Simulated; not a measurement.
## The vacancy V_O in TiO2 (Pbcn) at charge −1

How does the lattice of TiO2 (Pbcn) respond to V_O at charge −1, and which states lie at the filling edge? The model is a cell of 96 host atoms with 1 O taken out.

Calculated with an electronic-structure code; plane-wave PAW DFT, r2SCAN; relaxation and single points of a defect supercell at fixed charge in a uniform background.

### Step 1. The starting structure

The cell holds 95 atoms: 32 Ti and 63 O. Its edges and angles: a = 9.092 Å, b = 11.028 Å, c = 9.789 Å, α = 90.0°, β = 90.0°, γ = 90.0°. It derives from TiO2 (space group Pbcn). Nearest the centre at fractional (0.386, 0.559, 0.540): Ti39 at 1.87 Å, Ti75 at 1.95 Å, Ti61 at 2.10 Å, O53 at 2.58 Å, O93 at 2.66 Å, O17 at 2.76 Å, O41 at 2.76 Å, O19 at 2.77 Å. The cell carries charge −1.

The host's dielectric constants go in as inputs: (8.12, 6.56, 7.66) for the electrons alone, (96.87, 32.60, 88.33) with the ions, computed on the host (DFPT, PBEsol, on the r2SCAN cell), and a cell off the functional's own equilibrium shifts the ionic part.

The cell's shortest repeat is 9.1 Å.

The total moment is held at 1 μB.

### Step 2. Relaxation, r2SCAN

Each atom starts 0.05 Å or so off its site in a random direction. Forces are taken at one point at (¼, ¼, ¼). The cell holds 1 electron more than the neutral one, with a uniform background that keeps it neutral on the whole. The electron count is odd, so at least one spin is unpaired; this run locks the moment at 1 μB.

The input, qm1_M1.relax/input.yaml:

```yaml
crystal:
  lattice:
    - [4.54609618, 0.0, 0.0]
    - [0.0, 5.5138361, 0.0]
    - [0.0, 0.0, 4.89463468]
  atoms:
    - { symbol: Ti, position: [0.5, 0.67581836, 0.75] }
    - { symbol: Ti, position: [0.0, 0.82418164, 0.25] }
    - { symbol: Ti, position: [0.5, 0.32418164, 0.25] }
    - { symbol: Ti, position: [0.0, 0.17581836, 0.75] }
    - { symbol: O, position: [0.72887088, 0.61816112, 0.08083329] }
    - { symbol: O, position: [0.22887088, 0.88183888, 0.91916671] }
    - { symbol: O, position: [0.77112912, 0.88183888, 0.58083329] }
    - { symbol: O, position: [0.27112912, 0.61816112, 0.41916671] }
    - { symbol: O, position: [0.72887088, 0.38183888, 0.58083329] }
    - { symbol: O, position: [0.22887088, 0.11816112, 0.41916671] }
    - { symbol: O, position: [0.77112912, 0.11816112, 0.08083329] }
    - { symbol: O, position: [0.27112912, 0.38183888, 0.91916671] }
  supercell: [2, 2, 2]
  defects: [{ vacancy: 46 }]
total_charge: -1
basis:
  ecutwfc: 500
  xc_grid: 2
hamiltonian:
  xc: r2scan
  pseudopotentials: { kind: paw, paw: { folder: soft_1 } }
kpoints:
  mp_grid: { grid: [1, 1, 1], shift: [0.25, 0.25, 0.25] }
magnetization:
  spin_polarized: true
  initial_magnetization: 1
  spin_locking: { lock_magnetization: hard }
scf:
  occupations: { method: fixed }
  max_iter: 100
output:
  forces: true
  charged_corrections: { epsilon: [8.12, 6.56, 7.66], static_epsilon: [96.87, 32.6, 88.33] }
relax:
  f_tol: 0.02
  max_steps: 80
  random_displacement: { amplitude: 0.05, seed: 3489 }
checkpoint:
  write: "../qm1_M1.relax.run"
  compress: false
  write_wavefunctions: true
  write_every: 100000
```

Run with:

```
> dft run input.yaml --threads 8 --pin off --max-ram 15073MiB --backend cpu --events-out ev --progress --plain --runs-dir out
```

Numbers of over 12 decimals in the logs are rounded to 6 here.

The log of the run:

```text
[... repeated set-up lines and file paths are left out, and long positions are rounded to six places ...]
Warning: This run holds its total moment fixed (magnetization.spin_locking.lock_magnetization: hard) and mixes its density by anderson or broyden (scf.mixing.algorithm, typed or taken by auto). [...]
Engine: dft, aarch64-unknown-linux-gnu
Pseudopotentials: kind: paw
Pseudopotential: Ti, paw, valence charge 12, recommended cutoff 500 eV (meta_gga), soft_1/Ti.paw
Pseudopotential: O, paw, valence charge 6, recommended cutoff 500 eV (meta_gga), soft_1/O.paw
Functional definition: r2SCAN
  parameter k0 = 0.174
  parameter k1 = 0.065
  parameter a1 = 4.9479
  exchange = r2scan_x(k0 = k0, k1 = k1, a1 = a1)
  correlation = r2scan_c
Crystal: 95 atoms, lattice volume = 981.528 Å³
Basis set: ecut = 500 eV, 24899 PW (Γ), exchange–correlation on 144×162×144 points (8 copies of the dense FFT grid, shifted against one another)
Bands: 477, of which v1, the nominal top of the filled ones, is band 382 counted from 1 (381 counted from 0)
Symmetry: 1 space group operations
k-points: 1
Non-local potential: Ti, projectors of the file, l = 0: 3, l = 1: 2, l = 2: 3, l = 3: 1
Non-local potential: O, projectors of the file, l = 0: 2, l = 1: 2, l = 2: 1
PAW form: soft (Blöchl's): semilocal exchange-correlation on the pseudo side does not see the compensation charge
PAW frozen core: Ti, regenerated for the run's functional (the file was generated under x = pbe(κ = 0.804, μ = 0.219515), c = pbe(β = 0.066725))
PAW frozen core: O, regenerated for the run's functional (the file was generated under x = pbe(κ = 0.804, μ = 0.219515), c = pbe(β = 0.066725))
PAW one-centre angular grid: Ti, 590 points (default); XC on 160 Gauss nodes
PAW one-centre angular grid: O, 302 points (default); XC on 160 Gauss nodes
Initial density: superposition of atomic densities (chi_scale 0.1, normalization cell, long waves kept (reshape's long-wave potential 0.27 eV rms))
Starting moments: Σ|m| = 1 μB on 95 of 95 sites
Initial wavefunctions: pseudopotential atomic-orbital guess
Functional: x = r2scan, c = r2scan; τ floored in thin density (d = 2e-4 eV/Å³)
SCF iter   1: F=—  HF=-116093.615487 eV  |F-HF|=—  |Δ(HF+E_count)|=         —  Δρ=4.04e-2 (↑4.04e-2 ↓3.96e-2)  dr2=6.74e1  dr2_τ=2.66e0  dr2_m=2.25e-1  M=1.000 μB ∫|m|=1.074 μB  β_m=1.20  ethr=3.10e-3  ⟨swp⟩=4.0  Hψ=2586  notcnv=0  defer=186
preconditioner: auto → Resta (q_TF=auto, 2.616 Å⁻¹)  ε∞=7.1  [insulator: Δε(μ)=0.221 eV  Ē_g=10.810 eV  n_scr=286 (ndim 8)  ℏωp=26.7 eV  f_vac=0.000  ε∞_Penn≈7.1]
spin=Collinear: Resta preconditioning applied to the charge; magnetization (m = ρ↑ − ρ↓) channel mixes plain (no charge-response kernel on spin).
SCF iter   2: F=—  HF=-116092.891604 eV  |F-HF|=—  |Δ(HF+E_count)|=   7.24e-1  Δρ=2.25e-2 (↑2.25e-2 ↓2.22e-2)  dr2=1.78e1  dr2_τ=2.97e-1  dr2_m=5.64e-2  M=1.000 μB ∫|m|=1.170 μB  β_m=1.20  ethr=3.10e-3  ⟨swp⟩=2.0  Hψ=1650  notcnv=0  defer=179  κ⁻¹=1.0e0(r=1)
SCF iter   3: F=—  HF=-116095.161700 eV  |F-HF|=—  |Δ(HF+E_count)|=    2.27e0  Δρ=1.56e-2 (↑1.56e-2 ↓1.50e-2)  dr2=6.44e0  dr2_τ=1.10e-1  dr2_m=5.81e-2  M=1.000 μB ∫|m|=1.274 μB  β_m=1.20  ethr=2.33e-3  ⟨swp⟩=3.0  Hψ=1864  notcnv=0  defer=165  κ⁻¹=1.3e-1(r=2)
SCF iter   4: F=—  HF=-116095.959328 eV  |F-HF|=—  |Δ(HF+E_count)|=   7.98e-1  Δρ=1.03e-2 (↑1.03e-2 ↓1.03e-2)  dr2=2.97e0  dr2_τ=4.62e-2  dr2_m=6.03e-3  M=1.000 μB ∫|m|=1.371 μB  β_m=1.20  ethr=8.44e-4  ⟨swp⟩=3.0  Hψ=1524  notcnv=0  defer=183  κ⁻¹=3.2e-2(r=3)
SCF iter   5: F=—  HF=-116096.431733 eV  |F-HF|=—  |Δ(HF+E_count)|=   4.72e-1  Δρ=4.11e-3 (↑4.11e-3 ↓3.53e-3)  dr2=4.96e-1  dr2_τ=8.47e-3  dr2_m=1.03e-2  M=1.000 μB ∫|m|=1.606 μB  β_m=1.20  ethr=3.90e-4  ⟨swp⟩=3.5  Hψ=1648  notcnv=0  defer=179  κ⁻¹=3.9e-3(r=4)
SCF iter   6: F=—  HF=-116096.466830 eV  |F-HF|=—  |Δ(HF+E_count)|=   3.51e-2  Δρ=2.15e-3 (↑2.15e-3 ↓2.00e-3)  dr2=1.29e-1  dr2_τ=2.70e-3  dr2_m=4.91e-3  M=1.000 μB ∫|m|=1.612 μB  β_m=1.20  ethr=6.50e-5  ⟨swp⟩=2.5  Hψ=1656  notcnv=0  defer=178  κ⁻¹=3.5e-3(r=5)
SCF iter   7: F=—  HF=-116096.488145 eV  |F-HF|=—  |Δ(HF+E_count)|=   2.13e-2  Δρ=1.51e-3 (↑1.51e-3 ↓1.27e-3)  dr2=6.33e-2  dr2_τ=1.11e-3  dr2_m=1.64e-3  M=1.000 μB ∫|m|=1.667 μB  β_m=1.20  ethr=1.69e-5  ⟨swp⟩=3.5  Hψ=1561  notcnv=0  defer=187  κ⁻¹=7.3e-4(r=6)
SCF iter   8: F=—  HF=-116096.498227 eV  |F-HF|=—  |Δ(HF+E_count)|=   1.01e-2  Δρ=9.38e-4 (↑9.38e-4 ↓9.15e-4)  dr2=2.25e-2  dr2_τ=5.27e-4  dr2_m=6.14e-4  M=1.000 μB ∫|m|=1.726 μB  β_m=1.20  ethr=8.29e-6  ⟨swp⟩=3.0  Hψ=1438  notcnv=0  defer=187  κ⁻¹=4.7e-4(r=7)
SCF iter   9: F=—  HF=-116096.510211 eV  |F-HF|=—  |Δ(HF+E_count)|=   1.20e-2  Δρ=6.77e-4 (↑6.77e-4 ↓5.46e-4)  dr2=1.24e-2  dr2_τ=2.03e-4  dr2_m=5.55e-4  M=1.000 μB ∫|m|=1.790 μB  β_m=1.20  ethr=2.96e-6  ⟨swp⟩=3.0  Hψ=1671  notcnv=0  defer=186  κ⁻¹=5.5e-5(r=8)
SCF iter  10: F=—  HF=-116096.513814 eV  |F-HF|=—  |Δ(HF+E_count)|=   3.60e-3  Δρ=6.10e-4 (↑6.10e-4 ↓3.64e-4)  dr2=9.20e-3  dr2_τ=1.36e-4  dr2_m=7.00e-4  M=1.000 μB ∫|m|=1.841 μB  β_m=1.20  ethr=1.63e-6  ⟨swp⟩=3.0  Hψ=1560  notcnv=0  defer=187  κ⁻¹=1.6e-4(r=8)
SCF iter  11: F=—  HF=-116096.518370 eV  |F-HF|=—  |Δ(HF+E_count)|=   4.56e-3  Δρ=2.99e-4 (↑2.99e-4 ↓2.75e-4)  dr2=2.47e-3  dr2_τ=3.66e-5  dr2_m=1.82e-4  M=1.000 μB ∫|m|=1.900 μB  β_m=1.20  ethr=1.21e-6  ⟨swp⟩=3.0  Hψ=1671  notcnv=0  defer=187  κ⁻¹=1.5e-4(r=8)
SCF iter  12: F=—  HF=-116096.520130 eV  |F-HF|=—  |Δ(HF+E_count)|=   1.76e-3  Δρ=1.96e-4 (↑1.96e-4 ↓1.93e-4)  dr2=1.41e-3  dr2_τ=1.47e-5  dr2_m=8.28e-5  M=1.000 μB ∫|m|=1.947 μB  β_m=1.20  ethr=3.24e-7  ⟨swp⟩=3.0  Hψ=1508  notcnv=0  defer=187  κ⁻¹=7.6e-5(r=8)
SCF iter  13: F=—  HF=-116096.521969 eV  |F-HF|=—  |Δ(HF+E_count)|=   1.84e-3  Δρ=1.38e-4 (↑1.38e-4 ↓1.34e-4)  dr2=8.89e-4  dr2_τ=5.90e-6  dr2_m=4.43e-5  M=1.000 μB ∫|m|=2.007 μB  β_m=1.20  ethr=1.85e-7  ⟨swp⟩=4.0  Hψ=1543  notcnv=0  defer=187  κ⁻¹=1.1e-4(r=8)
SCF iter  14: F=—  HF=-116096.522933 eV  |F-HF|=—  |Δ(HF+E_count)|=   9.64e-4  Δρ=9.16e-5 (↑8.93e-5 ↓9.16e-5)  dr2=3.24e-4  dr2_τ=2.47e-6  dr2_m=9.18e-6  M=1.000 μB ∫|m|=2.054 μB  β_m=1.20  ethr=1.17e-7  ⟨swp⟩=3.5  Hψ=1673  notcnv=0  defer=187  κ⁻¹=3.1e-4(r=8)
SCF iter  15: F=—  HF=-116096.523181 eV  |F-HF|=—  |Δ(HF+E_count)|=   2.49e-4  Δρ=6.33e-5 (↑6.33e-5 ↓5.92e-5)  dr2=1.49e-4  dr2_τ=1.20e-6  dr2_m=4.23e-6  M=1.000 μB ∫|m|=2.070 μB  β_m=1.20  ethr=4.25e-8  ⟨swp⟩=4.0  Hψ=1523  notcnv=0  defer=187  κ⁻¹=3.7e-4(r=8)
[...]
SCF iter   9: F=—  HF=-116098.446883 eV  |F-HF|=—  |Δ(HF+E_count)|=   3.37e-6  Δρ=7.12e-6 (↑7.12e-6 ↓6.16e-6)  dr2=1.08e-6  dr2_τ=1.64e-8  dr2_m=5.95e-8  M=1.000 μB ∫|m|=2.078 μB  β_m=1.20  ethr=4.63e-10  ⟨swp⟩=5.0  Hψ=1542  notcnv=0  defer=152  κ⁻¹=1.2e-5(r=8)
SCF iter  10: F=—  HF=-116098.446884 eV  |F-HF|=—  |Δ(HF+E_count)|=   7.13e-7  Δρ=5.31e-6 (↑5.31e-6 ↓4.98e-6)  dr2=6.18e-7  dr2_τ=8.37e-9  dr2_m=2.38e-8  M=1.000 μB ∫|m|=2.078 μB  β_m=1.20  ethr=1.42e-10  ⟨swp⟩=4.0  Hψ=1520  notcnv=0  defer=152  κ⁻¹=1.0e-4(r=8)
SCF iter  11: F=—  HF=-116098.446885 eV  |F-HF|=—  |Δ(HF+E_count)|=   7.80e-7  Δρ=3.58e-6 (↑3.58e-6 ↓3.21e-6)  dr2=2.87e-7  dr2_τ=4.09e-9  dr2_m=1.07e-8  M=1.000 μB ∫|m|=2.079 μB  β_m=1.20  ethr=8.10e-11  ⟨swp⟩=5.0  Hψ=1528  notcnv=0  defer=152  κ⁻¹=6.0e-5(r=8)
SCF iter  12: F=—  HF=-116098.446885 eV  |F-HF|=—  |Δ(HF+E_count)|=   3.13e-7  Δρ=1.86e-6 (↑1.84e-6 ↓1.86e-6)  dr2=8.44e-8  dr2_τ=1.55e-9  dr2_m=2.82e-9  M=1.000 μB ∫|m|=2.079 μB  β_m=1.20  ethr=1.31e-11  ⟨swp⟩=2.5  Hψ=3266  notcnv=0  κ⁻¹=4.1e-5(r=8)
SCF iter  13: F=—  HF=-116098.446885 eV  |F-HF|=—  |Δ(HF+E_count)|=   1.04e-7  Δρ=1.08e-6 (↑1.08e-6 ↓9.80e-7)  dr2=2.43e-8  dr2_τ=5.76e-10  dr2_m=1.09e-9  M=1.000 μB ∫|m|=2.079 μB  β_m=1.20  ethr=1.11e-11  ⟨swp⟩=6.5  Hψ=2452  notcnv=0  κ⁻¹=6.6e-5(r=8)
SCF iter  14: F=-116098.446885 eV  HF=-116098.446885 eV  |F-HF|=6.91e-9  |Δ(HF+E_count)|=   1.85e-8  Δρ=6.64e-7 (↑6.47e-7 ↓6.64e-7)  dr2=1.07e-8  dr2_τ=1.84e-10  dr2_m=3.72e-10  M=1.000 μB ∫|m|=2.079 μB  ethr=3.19e-12  ⟨swp⟩=5.0  Hψ=2207  notcnv=0
SCF 11 converged in 14 iterations: F = -116098.446885 eV  dr2 = 1.07e-8
relax step  11: F+E_penalty+E_count = -116098.44688532 eV  Δ(F+E_penalty+E_count) = -7.304e-4 eV  max|allowed force component| = 1.839e-2 eV/Å  Δτ_max = 0.0050 Å  (14 SCF iters, accepted)
NSCF: frozen V_eff on 1 k-points
the band table was solved once a step of the walk had ended and its energy, with any forces and stress, was formed, with the checks that follow a solve (3518 applications of the Hamiltonian). They found nothing against the state; [...]
iter 1 solved again at ethr=1.40e-12 eV; its pass at ethr=3.10e-3 eV (dr2=1.07e-8 eV) is discarded
SCF iter   1: F=—  HF=-116098.446885 eV  |F-HF|=—  |Δ(HF+E_count)|=         —  Δρ=6.65e-7 (↑6.47e-7 ↓6.65e-7)  dr2=1.07e-8  dr2_τ=1.84e-10  dr2_m=3.75e-10  M=1.000 μB ∫|m|=2.079 μB  β_m=1.20  ethr=1.40e-12  ⟨swp⟩=2.0  Hψ=3399  notcnv=0
SCF iter   2: F=-116098.446885 eV  HF=-116098.446885 eV  |F-HF|=4.92e-9  |Δ(HF+E_count)|=   4.42e-9  Δρ=5.26e-7 (↑4.96e-7 ↓5.26e-7)  dr2=7.39e-9  dr2_τ=9.93e-11  dr2_m=2.07e-10  M=1.000 μB ∫|m|=2.079 μB  ethr=1.40e-12  ⟨swp⟩=4.0  Hψ=1714  notcnv=0
SCF 12 converged in 2 iterations: F = -116098.446885 eV  dr2 = 7.39e-9
NSCF: frozen V_eff on 1 k-points
the band table was solved once a step of the walk had ended and its energy, with any forces and stress, was formed, with the checks that follow a solve (2625 applications of the Hamiltonian). They found nothing against the state; [...]
SCF converged after 2 iterations
Stability not checked: this state was not tested for a lower state beside it, because the mixer in use, unlike msr1, does not test its closes by its own steps (another_mixer; see scf.mixing.algorithm and scf.lower_state_search)
Magnetization: 1.0000 μB (382.0000 up, 381.0000 down)
Absolute magnetization: 2.0932 μB (∫|ρ↑−ρ↓|, with the PAW one-centre terms)
Spin contamination: 0.2669 ħ² per cell (⟨S²⟩ above its minimum at these occupations)
Per-site moments (μB) at R_I (Å): [(0.013615, 0.767246), (0.012222, 0.763553), (0.00627316, 0.772932), [... 92 left out ...]
Free energy (F): -116098.446885 eV
Harris-Foulkes:  -116098.446885 eV  (|F-HF|=4.92e-9)
Internal energy: -116098.446885 eV  (E = F + TS)
E sigma→0 (E₀):  -116098.446885 eV
Fermi energy:    11.570758 (↑ 11.570758, ↓ 11.323956) eV
--- Per-component energies (eV) ---
  E_band       = -6852.989292
  E_kinetic    = 19660.479381
  E_local      = -49955.255744  (includes V_loc(G=0)·N_el)
  E_nonlocal   = 5054.942421
  E_hartree    = 18874.161942
  E_xc         = -8127.094414
  E_vxc        = -11677.466460  (∫ρ·V_xc dr)
  E_paw        = -43916.357469  (= ΣΔE_a)
  E_vpaw       = -8430.912439  (= ΣTr[D̂ρ^β])
  E_aug_tail   = 0.016397  (compensation charges beyond the density's cutoff)
  E_vtau       = 746.885629  (kinetic-family band-sum trace: ∫τ·v_τ [+ j·A + Jᵃ·Aᵃ] dr)
  E_ewald      = -57679.216504
  E_core_change = -10.122895  (= ΣΔE_core)
  E_smearing   = -0.000000  (= −TS)
  E_closure    = 0.000000  (closes the sum)
  E_deformation_potential = -19.044466  (in the stress; not in F)
  Σ components = -116098.446885   (vs F -116098.446885, Δ=0.00e0)
--- Forces (eV/Å), atoms counted from 1 ---
  atom   1  Ti     0.00728061     0.00193096     0.00182808
  atom   2  Ti     0.00095173     0.00236520     0.00070381
  [... 4 atoms left out ...]
  atom   7  O     -0.00124796    -0.00194281    -0.00099854
  [... 9 atoms left out ...]
  atom  17  O      0.00065047    -0.00030026     0.00081026
  [... 1 atom left out ...]
  atom  19  O      0.00020740     0.00289748     0.00118999
  [... 16 atoms left out ...]
  atom  36  O      0.00354326    -0.00354855     0.00145713
  [... 2 atoms left out ...]
  atom  39  Ti    -0.00363741     0.00738135     0.00363390
  [... 1 atom left out ...]
  atom  41  O     -0.00413335    -0.00994097     0.00339211
  [... 11 atoms left out ...]
  atom  53  O      0.00169404    -0.00212784     0.00095698
  [... 7 atoms left out ...]
  atom  61  Ti    -0.00984088     0.00286578    -0.00766429
  [... 13 atoms left out ...]
  atom  75  Ti    -0.00077761    -0.00461457     0.00069734
  [... 17 atoms left out ...]
  atom  93  O      0.00223249     0.00313085     0.00100011
  [... 2 atoms left out ...]
  max |Σ_I F_I| component: 3.24e-3 eV/Å
--- Charged-cell corrections in eV (Makov–Payne, q = -1.000 e, ε = [96.870, 32.600, 88.330]) ---
  F (periodic)     = -116098.446885  (uncorrected; the corrections below are reported, never added to it)
  E_corr1          = +0.025420  (monopole, q²α_M/2ε̄L, of the cell on which ε is isotropic)
  F Makov-Payne    = -116098.421465  (F + E_corr1; no measured alignment; for a localised charge, not one spread in a band: unchecked)
  no potential alignment in this run, which stands beside a crystal: run the host's input off dft write-host-input, and read the two finished runs by dft place-levels (neither reads a slab, a wire or a sheet, whose cell leaves a vacuum)
--- Band table (eV) ---
  k-point 0 ↑: bands = ["-50.0538", "-50.0474", "-50.0455", "-50.0423", [... 469 left out ...] "13.5268", "13.5764", "13.6573", "13.7059"]
  k-point 0 ↓: bands = ["-50.0429", "-50.0402", "-50.0286", "-50.0224", [... 469 left out ...] "13.5850", "13.6618", "13.7070", "13.7616"]
--- Relaxed structure (11 steps of the walk, 9 accepted, 0 SCFs on fresh bases) ---
  F+E_penalty+E_count = -116098.44688532 eV   max|allowed force component| = 1.839e-2 eV/Å
  atoms:
    - { symbol: Ti, position: [0.253547, 0.341038, 0.376834] }
    - { symbol: Ti, position: [0.002278, 0.411567, 0.125789] }
    [... 4 atoms left out ...]
    - { symbol: O, position: [0.383741, 0.442208, 0.284693] }
    [... 9 atoms left out ...]
    - { symbol: O, position: [0.364761, 0.310604, 0.540227] }
    [... 1 atom left out ...]
    - { symbol: O, position: [0.382058, 0.443405, 0.782654] }
    [... 16 atoms left out ...]
    - { symbol: O, position: [0.136601, 0.687895, 0.459838] }
    [... 2 atoms left out ...]
    - { symbol: Ti, position: [0.231329, 0.679940, 0.636571] }
    [... 1 atom left out ...]
    - { symbol: O, position: [0.366875, 0.805439, 0.539787] }
    [... 11 atoms left out ...]
    - { symbol: O, position: [0.611780, 0.441354, 0.456421] }
    [... 7 atoms left out ...]
    - { symbol: Ti, position: [0.504833, 0.408115, 0.625857] }
    [... 13 atoms left out ...]
    - { symbol: Ti, position: [0.508656, 0.586808, 0.366212] }
    [... 17 atoms left out ...]
    - { symbol: O, position: [0.607912, 0.559795, 0.702238] }
    [... 2 atoms left out ...]
```

Elapsed: 13 min, on 8 threads of Arm Neoverse V2, shared host; peak memory 6.8 GiB; 1.7 h of CPU time.

Relaxation path:

```tsv
step	energy less that of the first step (eV)	largest force component (eV/Å)
1	0.0000	1.6906
2	-1.3654	0.7377
3	-1.8461	0.3795
4	-1.8181	0.2848
5	-1.8879	0.1342
6	-1.9051	0.2004
7	-1.9134	0.1078
8	-1.9224	0.0351
9	-1.9229	0.0337
10	-1.9180	0.1573
11	-1.9236	0.0184
```

Relaxation steps 4, 10 were tried and not accepted.

The atoms that moved most (Å, from the sites as typed, ahead of the random displacement, the mean shift of all atoms taken out):

```tsv
atom	dx	dy	dz	length
Ti39	-0.176	0.195	0.117	0.287
Ti75	0.073	-0.014	-0.082	0.110
Ti38	-0.045	0.084	-0.028	0.099
O93	-0.065	0.006	-0.068	0.094
O19	-0.038	0.025	-0.072	0.085
Ti37	0.030	0.010	0.068	0.075
O81	0.033	-0.023	-0.056	0.069
O65	-0.021	-0.010	-0.061	0.065
```

The largest force component ends at 0.0184 eV/Å, within the tolerance of 0.02 eV/Å. The energy fell by 1.92 eV, counted from the randomly displaced start.

The atoms nearest to the centre after the run:

```tsv
atom	distance (Å)
Ti75	2.063
Ti39	2.151
Ti61	2.156
O53	2.567
O93	2.568
O19	2.693
O41	2.722
O17	2.747
O36	2.786
```

(Continued in part 2 of 2.)

[Logs are printed without paths, hosts, clocks, repeated set-up lines and the standing remarks that a program may print on its own settings, such as how far it seeks lower states.]

[Hosts, paths, dates, database ids (printed as entryN), source tags and the programs' standing remarks are cut or masked in the printed files.]

[A defect's name tells the site on which it was built; relaxed atoms can leave that site.]

[For some hosts the program warned that the k-mesh of the response run may be too coarse for force constants and the static dielectric constant; such warnings are not shown here.]
